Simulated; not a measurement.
# Preparing Al2O3 (R-3c) as a host crystal, part 2 of 2

Aim: the runs on the perfect crystal Al2O3 (R-3c) that a defect calculation needs first.

Plane-wave PAW DFT, PBEsol; relaxation of the defect-free supercell from its symmetric sites; PAW set soft_1 (the session's first sound run).

So far: The structure; Defect free supercell relaxed from its symmetric sites.

### Step 3. Defect free supercell relaxed from displaced atoms

This step: plane-wave PAW DFT, PBEsol; relaxation of the defect-free supercell from random displacements, a test of the host's stability; PAW set soft_1.

Input file pristine.rattled/input.yaml:

```yaml
crystal:
  lattice:
    - [4.7733053271, 2.7558691155, 8.6752450701]
    - [-4.7733053271, 2.7558691155, 8.6752450701]
    - [0.0, -5.5117382311, 8.6752450701]
  atoms:
    - { symbol: Al, position: [0.3239765989, 0.3239765989, 0.3239765989] }
    - { symbol: Al, position: [0.4260234011, 0.4260234011, 0.4260234011] }
    - { symbol: Al, position: [0.0739765989, 0.0739765989, 0.0739765989] }
    - { symbol: Al, position: [0.1760234011, 0.1760234011, 0.1760234011] }
    - { symbol: O, position: [0.2220841528, 0.0279158472, 0.375] }
    - { symbol: O, position: [0.4720841528, 0.125, 0.2779158472] }
    - { symbol: O, position: [0.0279158472, 0.375, 0.2220841528] }
    - { symbol: O, position: [0.375, 0.2220841528, 0.0279158472] }
    - { symbol: O, position: [0.125, 0.2779158472, 0.4720841528] }
    - { symbol: O, position: [0.2779158472, 0.4720841528, 0.125] }
    - { symbol: Al, position: [0.3239765989, 0.3239765989, 0.8239765989] }
    - { symbol: Al, position: [0.4260234011, 0.4260234011, 0.9260234011] }
    - { symbol: Al, position: [0.0739765989, 0.0739765989, 0.5739765989] }
    - { symbol: Al, position: [0.1760234011, 0.1760234011, 0.6760234011] }
    - { symbol: O, position: [0.2220841528, 0.0279158472, 0.875] }
    - { symbol: O, position: [0.4720841528, 0.125, 0.7779158473] }
    - { symbol: O, position: [0.0279158472, 0.375, 0.7220841528] }
    - { symbol: O, position: [0.375, 0.2220841528, 0.5279158472] }
    - { symbol: O, position: [0.125, 0.2779158472, 0.9720841528] }
    - { symbol: O, position: [0.2779158472, 0.4720841528, 0.625] }
    - { symbol: Al, position: [0.3239765989, 0.8239765989, 0.3239765989] }
    - { symbol: Al, position: [0.4260234011, 0.9260234011, 0.4260234011] }
    - { symbol: Al, position: [0.0739765989, 0.5739765989, 0.0739765989] }
    - { symbol: Al, position: [0.1760234011, 0.6760234011, 0.1760234011] }
    - { symbol: O, position: [0.2220841528, 0.5279158472, 0.375] }
    - { symbol: O, position: [0.4720841528, 0.625, 0.2779158472] }
    - { symbol: O, position: [0.0279158472, 0.875, 0.2220841528] }
    - { symbol: O, position: [0.375, 0.7220841528, 0.0279158472] }
    - { symbol: O, position: [0.125, 0.7779158473, 0.4720841528] }
    - { symbol: O, position: [0.2779158472, 0.9720841528, 0.125] }
    - { symbol: Al, position: [0.3239765989, 0.8239765989, 0.8239765989] }
    - { symbol: Al, position: [0.4260234011, 0.9260234011, 0.9260234011] }
    - { symbol: Al, position: [0.0739765989, 0.5739765989, 0.5739765989] }
    - { symbol: Al, position: [0.1760234011, 0.6760234011, 0.6760234011] }
    - { symbol: O, position: [0.2220841528, 0.5279158472, 0.875] }
    - { symbol: O, position: [0.4720841528, 0.625, 0.7779158473] }
    - { symbol: O, position: [0.0279158472, 0.875, 0.7220841528] }
    - { symbol: O, position: [0.375, 0.7220841528, 0.5279158472] }
    - { symbol: O, position: [0.125, 0.7779158473, 0.9720841528] }
    - { symbol: O, position: [0.2779158472, 0.9720841528, 0.625] }
    - { symbol: Al, position: [0.8239765989, 0.3239765989, 0.3239765989] }
    - { symbol: Al, position: [0.9260234011, 0.4260234011, 0.4260234011] }
    - { symbol: Al, position: [0.5739765989, 0.0739765989, 0.0739765989] }
    - { symbol: Al, position: [0.6760234011, 0.1760234011, 0.1760234011] }
    - { symbol: O, position: [0.7220841528, 0.0279158472, 0.375] }
    - { symbol: O, position: [0.9720841528, 0.125, 0.2779158472] }
    - { symbol: O, position: [0.5279158472, 0.375, 0.2220841528] }
    - { symbol: O, position: [0.875, 0.2220841528, 0.0279158472] }
    - { symbol: O, position: [0.625, 0.2779158472, 0.4720841528] }
    - { symbol: O, position: [0.7779158473, 0.4720841528, 0.125] }
    - { symbol: Al, position: [0.8239765989, 0.3239765989, 0.8239765989] }
    - { symbol: Al, position: [0.9260234011, 0.4260234011, 0.9260234011] }
    - { symbol: Al, position: [0.5739765989, 0.0739765989, 0.5739765989] }
    - { symbol: Al, position: [0.6760234011, 0.1760234011, 0.6760234011] }
    - { symbol: O, position: [0.7220841528, 0.0279158472, 0.875] }
    - { symbol: O, position: [0.9720841528, 0.125, 0.7779158473] }
    - { symbol: O, position: [0.5279158472, 0.375, 0.7220841528] }
    - { symbol: O, position: [0.875, 0.2220841528, 0.5279158472] }
    - { symbol: O, position: [0.625, 0.2779158472, 0.9720841528] }
    - { symbol: O, position: [0.7779158473, 0.4720841528, 0.625] }
    - { symbol: Al, position: [0.8239765989, 0.8239765989, 0.3239765989] }
    - { symbol: Al, position: [0.9260234011, 0.9260234011, 0.4260234011] }
    - { symbol: Al, position: [0.5739765989, 0.5739765989, 0.0739765989] }
    - { symbol: Al, position: [0.6760234011, 0.6760234011, 0.1760234011] }
    - { symbol: O, position: [0.7220841528, 0.5279158472, 0.375] }
    - { symbol: O, position: [0.9720841528, 0.625, 0.2779158472] }
    - { symbol: O, position: [0.5279158472, 0.875, 0.2220841528] }
    - { symbol: O, position: [0.875, 0.7220841528, 0.0279158472] }
    - { symbol: O, position: [0.625, 0.7779158473, 0.4720841528] }
    - { symbol: O, position: [0.7779158473, 0.9720841528, 0.125] }
    - { symbol: Al, position: [0.8239765989, 0.8239765989, 0.8239765989] }
    - { symbol: Al, position: [0.9260234011, 0.9260234011, 0.9260234011] }
    - { symbol: Al, position: [0.5739765989, 0.5739765989, 0.5739765989] }
    - { symbol: Al, position: [0.6760234011, 0.6760234011, 0.6760234011] }
    - { symbol: O, position: [0.7220841528, 0.5279158472, 0.875] }
    - { symbol: O, position: [0.9720841528, 0.625, 0.7779158473] }
    - { symbol: O, position: [0.5279158472, 0.875, 0.7220841528] }
    - { symbol: O, position: [0.875, 0.7220841528, 0.5279158472] }
    - { symbol: O, position: [0.625, 0.7779158473, 0.9720841528] }
    - { symbol: O, position: [0.7779158473, 0.9720841528, 0.625] }
basis:
  ecutwfc: 420
  xc_grid: 2
hamiltonian:
  xc: pbesol
  pseudopotentials: { kind: paw, paw: { folder: soft_1 }, xc_functional: pbe }
kpoints:
  mp_grid: { grid: [1, 1, 1], shift: [0.25, 0.25, 0.25] }
scf:
  occupations: { method: fermi_dirac, width: 0.01 }
  max_iter: 80
output:
  forces: true
relax:
  f_tol: 0.01
  max_steps: 120
  random_displacement: { amplitude: 0.08, seed: 5343 }
checkpoint:
  write: "../pristine.rattled.run"
  compress: false
  write_wavefunctions: false
  write_every: 100000
```

The run is started by

```bash
$ dft run input.yaml --threads 4 --pin off --max-ram 7536MiB --backend cpu --events-out ev --progress --plain --runs-dir out
```

Numbers of over 12 decimals in the logs are rounded to 6 here.

The log of the run:

```text
[...]
Crystal: 80 atoms, lattice volume = 684.717 Å³
Basis set: ecut = 420 eV, 13355 PW (Γ), exchange–correlation on 144×144×144 points (8 copies of the dense FFT grid, shifted against one another)
Bands: 272, of which v1, the nominal top of the filled ones, is band 192 counted from 1 (191 counted from 0)
Symmetry: 1 space group operations
k-points: 1
[...]
SCF iter   1: F=—  HF=-43853.146771 eV  |F-HF|=—  |Δ(HF+E_count)|=         —  Δρ=1.20e-1  dr2=9.37e1  ethr=3.10e-3  ⟨swp⟩=7.0  Hψ=1267  notcnv=0  defer=25
[...]
SCF iter   9: F=-43826.212973 eV  HF=-43826.212973 eV  |F-HF|=4.78e-9  |Δ(HF+E_count)|=   1.06e-6  Δρ=5.17e-6  dr2=1.23e-7  ethr=6.51e-10  ⟨swp⟩=4.0  Hψ=771  notcnv=0
SCF 1 converged in 9 iterations: F = -43826.212973 eV  dr2 = 1.23e-7
[...]
relax step   1: F+E_penalty+E_count = -43826.21297290 eV  Δ(F+E_penalty+E_count) = +0.000e0 eV  max|allowed force component| = 2.590e0 eV/Å  Δτ_max = 0.0000 Å  (9 SCF iters, dr2 threshold 2.50e-6 eV, accepted)
[... the SCF cycles and remarks between the steps are left out from here to the last step ...]
relax step   2: F+E_penalty+E_count = -43829.20488913 eV  Δ(F+E_penalty+E_count) = -2.992e0 eV  max|allowed force component| = 1.707e0 eV/Å  Δτ_max = 0.0715 Å  (6 SCF iters, dr2 threshold 1.00e-4 eV, accepted)
relax step   3: F+E_penalty+E_count = -43830.84955747 eV  Δ(F+E_penalty+E_count) = -1.645e0 eV  max|allowed force component| = 2.344e-2 eV/Å  Δτ_max = 0.0805 Å  (6 SCF iters, dr2 threshold 1.00e-4 eV, accepted)
relax step   4: F+E_penalty+E_count = -43830.84956224 eV  Δ(F+E_penalty+E_count) = -4.770e-6 eV  max|allowed force component| = 2.359e-2 eV/Å  Δτ_max = 0.0000 Å  (4 SCF iters, accepted)
SCF iter   1: F=—  HF=-43830.849584 eV  |F-HF|=—  |Δ(HF+E_count)|=         —  Δρ=1.84e-4  dr2=1.90e-4  ethr=1.04e-6  ⟨swp⟩=2.0  Hψ=514  notcnv=0  defer=76
[...]
SCF iter   5: F=-43830.849984 eV  HF=-43830.849984 eV  |F-HF|=5.22e-9  |Δ(HF+E_count)|=   1.46e-8  Δρ=1.53e-6  dr2=1.20e-8  ethr=2.60e-11  ⟨swp⟩=4.0  Hψ=687  notcnv=0
SCF 5 converged in 5 iterations: F = -43830.849984 eV  dr2 = 1.20e-8
relax step   5: F+E_penalty+E_count = -43830.84998405 eV  Δ(F+E_penalty+E_count) = -4.218e-4 eV  max|allowed force component| = 9.050e-4 eV/Å  Δτ_max = 0.0028 Å  (5 SCF iters, accepted)
SCF converged after 5 iterations
Free energy (F): -43830.849984 eV
[...]
Internal energy: -43830.849984 eV  (E = F + TS)
E sigma→0 (E₀):  -43830.849984 eV
Fermi energy:    10.655731 eV
[...]
--- Forces (eV/Å), atoms counted from 1 ---
  atom   1  Al     0.00047662    -0.00016770     0.00022343
  atom   2  Al     0.00006514     0.00023019     0.00008493
  atom   3  Al    -0.00016253    -0.00036660    -0.00033903
  atom   4  Al    -0.00056042     0.00030660     0.00002920
  atom   5  O     -0.00010296    -0.00024732     0.00030450
  atom   6  O      0.00009182    -0.00009072     0.00032597
  atom   7  O     -0.00020220    -0.00015979     0.00016103
  atom   8  O      0.00033306    -0.00004486     0.00026216
  atom   9  O     -0.00021716     0.00020095    -0.00016055
  atom  10  O      0.00006775     0.00022322    -0.00000205
  atom  11  Al     0.00001623     0.00015481    -0.00063841
  atom  12  Al    -0.00058868    -0.00031256    -0.00016857
  atom  13  Al     0.00009549     0.00013662    -0.00090472
  atom  14  Al    -0.00018725    -0.00040941     0.00018453
  atom  15  O      0.00007804     0.00007934    -0.00030829
  atom  16  O     -0.00006480    -0.00011325    -0.00002684
  atom  17  O      0.00014025     0.00047165    -0.00003818
  atom  18  O      0.00029914     0.00007610    -0.00016828
  atom  19  O      0.00018748    -0.00014550     0.00042789
  atom  20  O      0.00031008     0.00016222     0.00018375
  atom  21  Al     0.00002639    -0.00007690    -0.00039830
  atom  22  Al     0.00011870    -0.00012323    -0.00022357
  atom  23  Al    -0.00006937     0.00007259    -0.00041927
  atom  24  Al    -0.00004090     0.00004061    -0.00003084
  atom  25  O     -0.00030158     0.00029134     0.00024928
  atom  26  O     -0.00000104    -0.00016530     0.00009725
  atom  27  O     -0.00007792    -0.00025461    -0.00039845
  atom  28  O     -0.00013650    -0.00004494     0.00000293
  atom  29  O      0.00002522    -0.00018890     0.00021621
  atom  30  O      0.00020767     0.00017385    -0.00002704
  atom  31  Al    -0.00006854     0.00004444     0.00004894
  atom  32  Al     0.00003356     0.00005893     0.00019494
  atom  33  Al    -0.00034876    -0.00025705    -0.00032957
  atom  34  Al    -0.00042262     0.00033744     0.00031834
  atom  35  O      0.00032799     0.00001325     0.00068075
  atom  36  O      0.00002204     0.00000922     0.00002391
  atom  37  O      0.00028042     0.00004206     0.00048369
  atom  38  O      0.00011422     0.00012755     0.00033328
  atom  39  O      0.00003246    -0.00024567     0.00008256
  atom  40  O      0.00034877     0.00008405     0.00008728
  atom  41  Al    -0.00022675     0.00011856    -0.00057269
  atom  42  Al    -0.00014156     0.00025510    -0.00008398
  atom  43  Al     0.00027527     0.00016007    -0.00003323
  atom  44  Al     0.00024045    -0.00040870     0.00002537
  atom  45  O     -0.00032298     0.00005145    -0.00015355
  atom  46  O      0.00021748     0.00002908    -0.00030815
  atom  47  O     -0.00007097    -0.00025815     0.00021586
  atom  48  O     -0.00026347    -0.00005351    -0.00000965
  atom  49  O      0.00003324    -0.00015034    -0.00033940
  atom  50  O     -0.00017664     0.00003309    -0.00016847
  atom  51  Al    -0.00040852     0.00026458    -0.00033128
  atom  52  Al     0.00018558     0.00009160     0.00074613
  atom  53  Al    -0.00036959     0.00015228    -0.00008021
  atom  54  Al     0.00050207     0.00015463    -0.00031424
  atom  55  O      0.00001891    -0.00024305     0.00055784
  atom  56  O     -0.00022803    -0.00001578     0.00039581
  atom  57  O     -0.00035953     0.00023674     0.00040039
  atom  58  O      0.00005001    -0.00011077     0.00026702
  atom  59  O      0.00007964     0.00016741     0.00049571
  atom  60  O      0.00012179    -0.00002178    -0.00011638
  atom  61  Al     0.00035693     0.00030336    -0.00005240
  atom  62  Al     0.00013827     0.00023998     0.00017426
  atom  63  Al     0.00031655     0.00041472    -0.00021460
  atom  64  Al     0.00004286    -0.00017790    -0.00013003
  atom  65  O      0.00009269    -0.00003910     0.00019084
  atom  66  O     -0.00000151    -0.00014566    -0.00003727
  atom  67  O     -0.00010729    -0.00006427     0.00049102
  atom  68  O     -0.00011636     0.00014903     0.00020438
  atom  69  O     -0.00027049     0.00032756    -0.00005624
  atom  70  O     -0.00036531    -0.00008231     0.00020351
  atom  71  Al    -0.00029891    -0.00068204    -0.00065199
  atom  72  Al    -0.00002642    -0.00002412    -0.00024628
  atom  73  Al     0.00024100    -0.00022838    -0.00001431
  atom  74  Al     0.00024628     0.00018025    -0.00043820
  atom  75  O      0.00012088    -0.00009180    -0.00037705
  atom  76  O      0.00037705     0.00017691     0.00000119
  atom  77  O      0.00001380    -0.00031696     0.00002073
  atom  78  O     -0.00009254    -0.00032578     0.00002925
  atom  79  O     -0.00002086     0.00008746    -0.00012178
  atom  80  O      0.00005208    -0.00007135     0.00002686
  max |Σ_I F_I| component: 1.96e-5 eV/Å
--- Relaxed structure (5 steps of the walk, 5 accepted, 0 SCFs on fresh bases) ---
  F+E_penalty+E_count = -43830.84998405 eV   max|allowed force component| = 9.050e-4 eV/Å
  atoms:
    - { symbol: Al, position: [0.324028, 0.324054, 0.324918] }
    - { symbol: Al, position: [0.426087, 0.426104, 0.426984] }
    - { symbol: Al, position: [0.074034, 0.074054, 0.074919] }
    - { symbol: Al, position: [0.176088, 0.176102, 0.176986] }
    - { symbol: O, position: [0.222103, 0.028034, 0.375954] }
    - { symbol: O, position: [0.472099, 0.125080, 0.278905] }
    - { symbol: O, position: [0.028020, 0.375076, 0.222996] }
    - { symbol: O, position: [0.375055, 0.222123, 0.028908] }
    - { symbol: O, position: [0.125060, 0.278034, 0.472999] }
    - { symbol: O, position: [0.278015, 0.472122, 0.125949] }
    - { symbol: Al, position: [0.324025, 0.324050, 0.824929] }
    - { symbol: Al, position: [0.426093, 0.426107, 0.926977] }
    - { symbol: Al, position: [0.074030, 0.074050, 0.574928] }
    - { symbol: Al, position: [0.176094, 0.176108, 0.676978] }
    - { symbol: O, position: [0.222105, 0.028037, 0.875950] }
    - { symbol: O, position: [0.472102, 0.125080, 0.778908] }
    - { symbol: O, position: [0.028012, 0.375077, 0.722998] }
    - { symbol: O, position: [0.375061, 0.222123, 0.528908] }
    - { symbol: O, position: [0.125054, 0.278036, 0.972993] }
    - { symbol: O, position: [0.278010, 0.472120, 0.625955] }
    - { symbol: Al, position: [0.324031, 0.824048, 0.324925] }
    - { symbol: Al, position: [0.426086, 0.926110, 0.426981] }
    - { symbol: Al, position: [0.074033, 0.574048, 0.074924] }
    - { symbol: Al, position: [0.176087, 0.676111, 0.176981] }
    - { symbol: O, position: [0.222102, 0.528029, 0.375953] }
    - { symbol: O, position: [0.472101, 0.625077, 0.278909] }
    - { symbol: O, position: [0.028020, 0.875082, 0.222992] }
    - { symbol: O, position: [0.375060, 0.722122, 0.028908] }
    - { symbol: O, position: [0.125060, 0.778033, 0.472991] }
    - { symbol: O, position: [0.278015, 0.972123, 0.125953] }
    - { symbol: Al, position: [0.324031, 0.824049, 0.824923] }
    - { symbol: Al, position: [0.426089, 0.926108, 0.926981] }
    - { symbol: Al, position: [0.074032, 0.574048, 0.574922] }
    - { symbol: Al, position: [0.176085, 0.676102, 0.676982] }
    - { symbol: O, position: [0.222096, 0.528034, 0.875952] }
    - { symbol: O, position: [0.472101, 0.625079, 0.778910] }
    - { symbol: O, position: [0.028012, 0.875079, 0.722991] }
    - { symbol: O, position: [0.375055, 0.722120, 0.528910] }
    - { symbol: O, position: [0.125061, 0.778036, 0.972991] }
    - { symbol: O, position: [0.278014, 0.972123, 0.625953] }
    - { symbol: Al, position: [0.824034, 0.324051, 0.324926] }
    - { symbol: Al, position: [0.926088, 0.426108, 0.426986] }
    - { symbol: Al, position: [0.574026, 0.074048, 0.074922] }
    - { symbol: Al, position: [0.676088, 0.176109, 0.176977] }
    - { symbol: O, position: [0.722103, 0.028035, 0.375950] }
    - { symbol: O, position: [0.972102, 0.125081, 0.278911] }
    - { symbol: O, position: [0.528016, 0.375078, 0.222991] }
    - { symbol: O, position: [0.875060, 0.222118, 0.028908] }
    - { symbol: O, position: [0.625060, 0.278040, 0.472995] }
    - { symbol: O, position: [0.778018, 0.472120, 0.125955] }
    - { symbol: Al, position: [0.824034, 0.324043, 0.824925] }
    - { symbol: Al, position: [0.926080, 0.426110, 0.926982] }
    - { symbol: Al, position: [0.574035, 0.074048, 0.574923] }
    - { symbol: Al, position: [0.676083, 0.176114, 0.676982] }
    - { symbol: O, position: [0.722100, 0.028035, 0.875949] }
    - { symbol: O, position: [0.972103, 0.125074, 0.778909] }
    - { symbol: O, position: [0.528013, 0.375080, 0.722996] }
    - { symbol: O, position: [0.875058, 0.222124, 0.528910] }
    - { symbol: O, position: [0.625060, 0.278031, 0.972992] }
    - { symbol: O, position: [0.778015, 0.472123, 0.625955] }
    - { symbol: Al, position: [0.824026, 0.824051, 0.324926] }
    - { symbol: Al, position: [0.926089, 0.926109, 0.426979] }
    - { symbol: Al, position: [0.574026, 0.574051, 0.074930] }
    - { symbol: Al, position: [0.676092, 0.676108, 0.176977] }
    - { symbol: O, position: [0.722102, 0.528038, 0.375951] }
    - { symbol: O, position: [0.972103, 0.625080, 0.278908] }
    - { symbol: O, position: [0.528014, 0.875077, 0.222994] }
    - { symbol: O, position: [0.875062, 0.722120, 0.028908] }
    - { symbol: O, position: [0.625056, 0.778034, 0.472999] }
    - { symbol: O, position: [0.778016, 0.972117, 0.125953] }
    - { symbol: Al, position: [0.824035, 0.824055, 0.824916] }
    - { symbol: Al, position: [0.926089, 0.926105, 0.926983] }
    - { symbol: Al, position: [0.574028, 0.574054, 0.574921] }
    - { symbol: Al, position: [0.676089, 0.676108, 0.676986] }
    - { symbol: O, position: [0.722100, 0.528037, 0.875957] }
    - { symbol: O, position: [0.972095, 0.625082, 0.778908] }
    - { symbol: O, position: [0.528018, 0.875080, 0.722992] }
    - { symbol: O, position: [0.875061, 0.722122, 0.528905] }
    - { symbol: O, position: [0.625060, 0.778037, 0.972995] }
    - { symbol: O, position: [0.778016, 0.972125, 0.625948] }
```

Run time: 35 s. Hardware: 4 threads of Arm Neoverse V1, shared host; peak memory 1.2 GiB.

Step by step:

```
step  energy less that of the first step (eV)  largest force component (eV/Å)
   1                                   0.0000                          2.5901
   2                                  -2.9919                          1.7068
   3                                  -4.6366                          0.0234
   4                                  -4.6366                          0.0236
   5                                  -4.6370                          0.0009
```

The relaxation ends 58 meV an atom lower than the displaced start, with a largest force component of 9.0e-4 eV/Å.

### Step 4. Results

| Item | Value |
| --- | --- |
| supercell relaxed in its symmetry less the displaced and relaxed one | 0.000 eV |

In words: The energy fell by 4.637 eV from the randomly displaced start; the atoms end within 0.005 Å of the sites as typed, once the mean shift is taken out. The displaced cell ends within 0.01 eV of the symmetric one relaxed in its symmetry, so no lower structure shows in this supercell. All at zero temperature.

[Logs are printed without paths, hosts, clocks, repeated set-up lines and the standing remarks that a program may print on its own settings, such as how far it seeks lower states.]

[Hosts, paths, dates, database ids (printed as entryN), source tags and the programs' standing remarks are cut or masked in the printed files.]

[Runs of the host that timed out are not shown.]

[For some hosts the program warned that the k-mesh of the response run may be too coarse for force constants and the static dielectric constant; such warnings are not always shown.]
